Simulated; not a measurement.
# Optical spectrum of TiBr2 (model structure), level by level, part 2 of 2

Settings are changed, step by step, from a base run on TiBr2 (model structure). The structure is a model built here, which may or may not match a known phase.

DFT, PBE, plane-wave PAW, default files, scalar-relativistic, independent-particle optical response without local fields.

So far. Step 4 (Uniaxial strain, x -2.0 %): The strongest peak goes from 11.5 to 11.6 eV, at 1.9 times the base run's time. Step 6 (Spin-orbit coupling): The strongest peak stays at 11.5 eV, at 8.4 times the base run's time.

## 7. Functional r2SCAN

r2SCAN is a meta-GGA; through the kinetic-energy density it tends to open gaps somewhat over a GGA.

This step: DFT, r2SCAN, plane-wave PAW, default files, scalar-relativistic, independent-particle optical response without local fields.

input.yaml

```yaml
crystal:
  lattice:
    - [3.5062313945, 2.8e-09, 0.0]
    - [-1.7531156997, 3.0364854577, 0.0]
    - [0.0, 0.0, 18.38]
  atoms:
    - { symbol: Br, position: [0.0, 0.0, 0.5918683911] }
    - { symbol: Br, position: [0.6666666667, 0.3333333333, 0.4081316089] }
    - { symbol: Ti, position: [0.3333333333, 0.6666666667, 0.5] }
kpoints:
  mp_grid: { grid: [12, 12, 1] }
scf:
  occupations: { method: fermi_dirac, width: 0.05 }
hamiltonian:
  xc: r2scan
  pseudopotentials: { kind: paw }
output:
  optics:
    e_range: [0, 15]
    de: 0.05
    sigma: 0.15
    drude_damping: 0.05
    nscf_kmesh: { grid: [21, 21, 1] }
    bands: { spectra_wanted_up_to: 15 }
```

Command:

```
dft run input.yaml --threads 4 --pin off --max-ram 8192MiB --backend cpu --events-out ev --progress --plain --runs-dir out
```

Numbers of over 12 decimals in the logs are rounded to 6 here.

The program printed:

```text
[...]
Crystal: 3 atoms, lattice volume = 195.685 Å³
Basis set: ecut = 500 eV, 4951 PW (Γ), exchange–correlation on 108×108×540 points (64 copies of the dense FFT grid, shifted against one another)
Bands: 17, of which v1, the nominal top of the filled ones, is band 13 counted from 1 (12 counted from 0)
[...]
k-points: 19 of 144
[...]
SCF 1 converged in 11 iterations: F = -8093.618915 eV  dr2 = 3.25e-12
[...]
SCF converged after 11 iterations
Free energy (F): -8093.618915 eV
[...]
Fermi energy:    0.658574 eV
[...]
(head of the table of spectra)
# intraband_term = drude
# n_periodic_directions = 2
[...]
# eps1_interband_at_0_completed(xx yy zz) = 81.777257 81.777257 2.443631
# k_sum = mesh_cells
# eps2_relative_error = 0.0003
# drude_weight_relative_error = 0.0013
# eps1_interband_at_0_relative_error = 0.0037
# f_sum_interband_n_eff(xx yy zz) = 20.341746 20.341746 21.363247
# f_sum_interband_n_eff_momentum_only(xx yy zz) = 16.883025 16.883025 17.666439
# fermi_ev = 0.645709
# fermi_mp_grid = 21 21 1
# fermi_mp_shift = 0 0 0
# occupation_method = fermi_dirac
# smearing_width_ev = 5e-2
# drude_damping_ev = 5e-2
[...]
# drude_plasma_energy_ev(xx yy zz) = 2.438760 2.438760 0.000000
# f_sum_intraband_n_eff(xx yy zz) = 0.844075 0.844075 0.000000
# f_sum_n_eff(xx yy zz) = 21.185821 21.185821 21.363247 of n_electrons = 26.000000
```

Run time: 30 s. Hardware: 4 threads of AMD EPYC 9R45, shared host; peak memory 2 GiB; 1.9 min of CPU time.

This step gave:

```
strongest absorbance peak : 12.31 eV
peak absorbance           : 18.56 %
bands summed              : 67
spectra valid up to       : 21.93 eV
electrons in the f-sum    : 21.19
```

The absorbance of the free sheet has structure finer than the step of the table below, so its rows give means over 0.5 eV, whole bins alone (the curve runs from 0.3 to 15 eV). Peaks (eV: height): base run 5.50: 12.1, 8.20: 13.7, 9.90: 16.7, 11.55: 17.9, 12.55: 13.5; functional r2SCAN 6.25: 11.5, 9.00: 12.8, 10.65: 17.3, 12.30: 18.6, 13.30: 14.0.

The runs together. Absorbance of the free sheet against photon energy; means over each step:

```tsv
photon energy (eV)	base run (%)	functional r2SCAN (%)
1.0	0.773	0.683
1.5	0.687	0.531
2.0	0.443	0.411
2.5	0.332	0.297
3.0	1.13	0.352
3.5	0.873	1.13
4.0	0.981	0.665
4.5	4.22	1.07
5.0	6.76	4.42
5.5	11.7	5.93
6.0	11.2	10.3
6.5	9.24	11.2
7.0	5.89	9.53
7.5	5.49	6.23
8.0	11.9	5.72
8.5	11.5	8.13
9.0	10.0	12.2
9.5	10.1	9.93
10.0	14.4	9.50
10.5	11.9	13.9
11.0	13.9	12.9
11.5	16.3	14.2
12.0	11.6	15.9
12.5	12.4	15.1
13.0	11.6	11.6
13.5	10.4	13.4
14.0	8.40	11.1
14.5	5.88	10.7
```

The strongest peak goes from 11.5 to 12.3 eV, at 2.0 times the base run's time.

## 8. Sum at the mesh points, 20×20×1

Without k·p interpolation the sum runs over the mesh points alone, as most programs do it; it is cheaper and noisier.

This step: DFT, PBE, plane-wave PAW, default files, scalar-relativistic, independent-particle optical response without local fields.

Changes to input.yaml since step 7:

```diff
@@ -14,3 +14,3 @@
 hamiltonian:
-  xc: r2scan
+  xc: pbe
   pseudopotentials: { kind: paw }
@@ -22,3 +22,4 @@
     drude_damping: 0.05
-    nscf_kmesh: { grid: [21, 21, 1] }
+    nscf_kmesh: { grid: [20, 20, 1] }
+    kdotp_interpolation: "off"
     bands: { spectra_wanted_up_to: 15 }
```

The program printed:

```text
[...]
Crystal: 3 atoms, lattice volume = 195.685 Å³
Basis set: ecut = 420 eV, 3811 PW (Γ)
Bands: 17, of which v1, the nominal top of the filled ones, is band 13 counted from 1 (12 counted from 0)
[...]
k-points: 19 of 144
[...]
SCF 1 converged in 9 iterations: F = -8069.149528 eV  dr2 = 6.78e-12
[...]
SCF converged after 9 iterations
Free energy (F): -8069.149528 eV
[...]
Fermi energy:    0.685727 eV
[...]
(head of the table of spectra)
# intraband_term = drude
# n_periodic_directions = 2
[...]
# eps1_interband_at_0_completed(xx yy zz) = 162.098664 162.098664 2.643512
# k_sum = mesh_points (output.optics.kdotp_interpolation: off)
# f_sum_interband_n_eff(xx yy zz) = 19.536134 19.536134 20.380098
# f_sum_interband_n_eff_momentum_only(xx yy zz) = 17.762675 17.762675 18.475202
# fermi_ev = 0.676176
# fermi_mp_grid = 20 20 1
# fermi_mp_shift = 0 0 0
# occupation_method = fermi_dirac
# smearing_width_ev = 5e-2
# intraband_participation_number = 80.828970 of 400 mesh points
# intraband_mesh_spread = 0.660441
# drude_damping_ev = 5e-2
[...]
# drude_plasma_energy_ev(xx yy zz) = 2.193373 2.193373 0.000000
# intraband_mesh_error_estimate(xx yy zz lowest highest) = -0.149450 -0.149450 none -0.149450 -0.149450
# f_sum_intraband_n_eff(xx yy zz) = 0.682760 0.682760 0.000000
# f_sum_n_eff(xx yy zz) = 20.218894 20.218894 20.380098 of n_electrons = 26.000000
```

The job ended after 5.8 s (4 threads; peak memory 0.89 GiB; 21 s of CPU time).

Numbers from this step:

| Property | Result |
| --- | --- |
| spectra valid up to | 21.53 eV |
| electrons in the f-sum | 20.22 |

The sum runs over mesh points 0.10 Å⁻¹ apart with no interpolation, so peaks are partly noise of the mesh, and the Drude plasma energy, a sum over the Fermi surface, isn't converged.

The absorbance of the free sheet has structure finer than the step of the table below, so its rows give means over 0.5 eV, whole bins alone (the curve runs from 0.3 to 15 eV). Peaks (eV: height): base run 5.50: 12.1, 8.20: 13.7, 9.90: 16.7, 11.55: 17.9, 12.55: 13.5; sum at the mesh points, 20×20×1 5.55: 12.2, 8.15: 13.8, 9.90: 16.7, 11.50: 17.9, 12.60: 14.0.

The runs together. Table of absorbance of the free sheet by photon energy; means over each step:

```tsv
photon energy (eV)	base run (%)	sum at the mesh points, 20×20×1 (%)
1.0	0.773	0.726
1.5	0.687	0.676
2.0	0.443	0.432
2.5	0.332	0.327
3.0	1.13	1.12
3.5	0.873	0.872
4.0	0.981	0.971
4.5	4.22	4.21
5.0	6.76	6.77
5.5	11.7	11.8
6.0	11.2	11.2
6.5	9.24	9.19
7.0	5.89	5.91
7.5	5.49	5.45
8.0	11.9	11.9
8.5	11.5	11.6
9.0	10.0	9.95
9.5	10.1	10.1
10.0	14.4	14.1
10.5	11.9	12.0
11.0	13.9	14.0
11.5	16.3	16.2
12.0	11.6	11.7
12.5	12.4	12.5
13.0	11.6	11.3
13.5	10.4	10.5
14.0	8.40	8.48
14.5	5.88	5.92
```

## 9. Outcome

```json
{
  "strongest absorbance peak": "11.5 eV",
  "peak absorbance": "17.9 %"
}
```

**Reading.** In the base run the highest peak of the absorbance, the carriers’ rise at the lowest energies apart, is 17.9 % of normally incident light, at 11.55 eV (E ∥ x, up to 15 eV). The carriers' damping of 0.05 eV is typed, not computed; it shapes the response at the lowest energies. The run has no spin polarisation; magnetic order or correlation, untested here, could change the spectrum. In the base run the cell is 18.4 Å high, and the in-plane polarisability is (ε − 1) times that height over 4π; a run in another cell uses its own height. The Fermi-Dirac width of 0.05 eV acts as an electron temperature of 580 K in the carriers' term.

[Logs are printed without paths, hosts, clocks, repeated set-up lines and the standing remarks that a program may print on its own settings, such as how far it seeks lower states.]

[Hosts, paths, dates, database ids (printed as entryN), source tags and the programs' standing remarks are cut or masked in the printed files.]
